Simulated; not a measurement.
TlBr (Pm-3m): how ε∞ follows the gap

The empty bands of TlBr (Pm-3m) are shifted up rigidly by Δ, and ε∞ is computed for each shift.

The structure is cubic, space group Pm-3m (No. 221). The conventional cell has a = 3.980 Å, b = 3.980 Å, c = 3.980 Å, α = 90.00°, β = 90.00°, γ = 90.00°. Tl on site a is surrounded by 8 Br at 3.45 Å. Br on site b has 8 Tl at 3.45 Å as nearest neighbours.

Method: PBEsol, independent particles, k-mesh 6×6×6 with interpolation inside its cells, Gaussian parameter 0.1 eV.

Launch of the response step: `dft run input.yaml --threads 4 --pin off --max-ram 8192MiB --backend cpu --events-out ev --progress --plain --runs-dir out`. The series took 28 s in all, on 4 threads of Intel(R) Xeon(R) Processor @ 2.70GHz, with other jobs on the host.

```
Δ (eV)     ε∞
  0.00  6.866
  0.40      ?
  0.80  6.061
  1.20  5.746
  1.60  5.474
  2.00  5.234
```

With one effective transition at E₀ and fixed dipole strength, ε∞ − 1 = A/(E₀ + Δ), so 1/(ε∞ − 1) is linear in Δ.

Working, on the rows shown:

| x = Δ (eV) | y = 1/(ε∞ − 1) |
| --- | --- |
| 0 | 0.170474 |
| 0.8 | 0.197589 |
| 1.2 | 0.210704 |
| 1.6 | 0.223514 |
| 2 | 0.236183 |

Means: x̄ = 1.12, ȳ = 0.20769. Σ(x − x̄)(y − ȳ) = 0.07782, Σ(x − x̄)² = 2.368. Slope = 0.07782 / 2.368 = 0.03287; intercept = ȳ − slope · x̄ = 0.17088. Turned back into ε∞, the line misses the rows shown by at most 0.014.

Task: What does the fit predict for the withheld row, and how well does it do?

Result: At x = 0.4 the line gives y = 0.18403, that is 6.434. The run gave 6.429, so the interpolation is off by 0.0049, 0.3 % of the range in the table.

Refitted with all rows, the slope is 0.03283 and the intercept 0.17095. These give E₀ = intercept/slope = 5.2 eV, far above the least direct gap of 1.73 eV: most of the screening comes from transitions well over the edge. Over the first step ε∞ falls by 16 % per eV. Excitons are left out and so are local fields. Spin-orbit coupling is left out.

[Logs are printed without paths, hosts, clocks, repeated set-up lines and the standing remarks that a program may print on its own settings, such as how far it seeks lower states.]
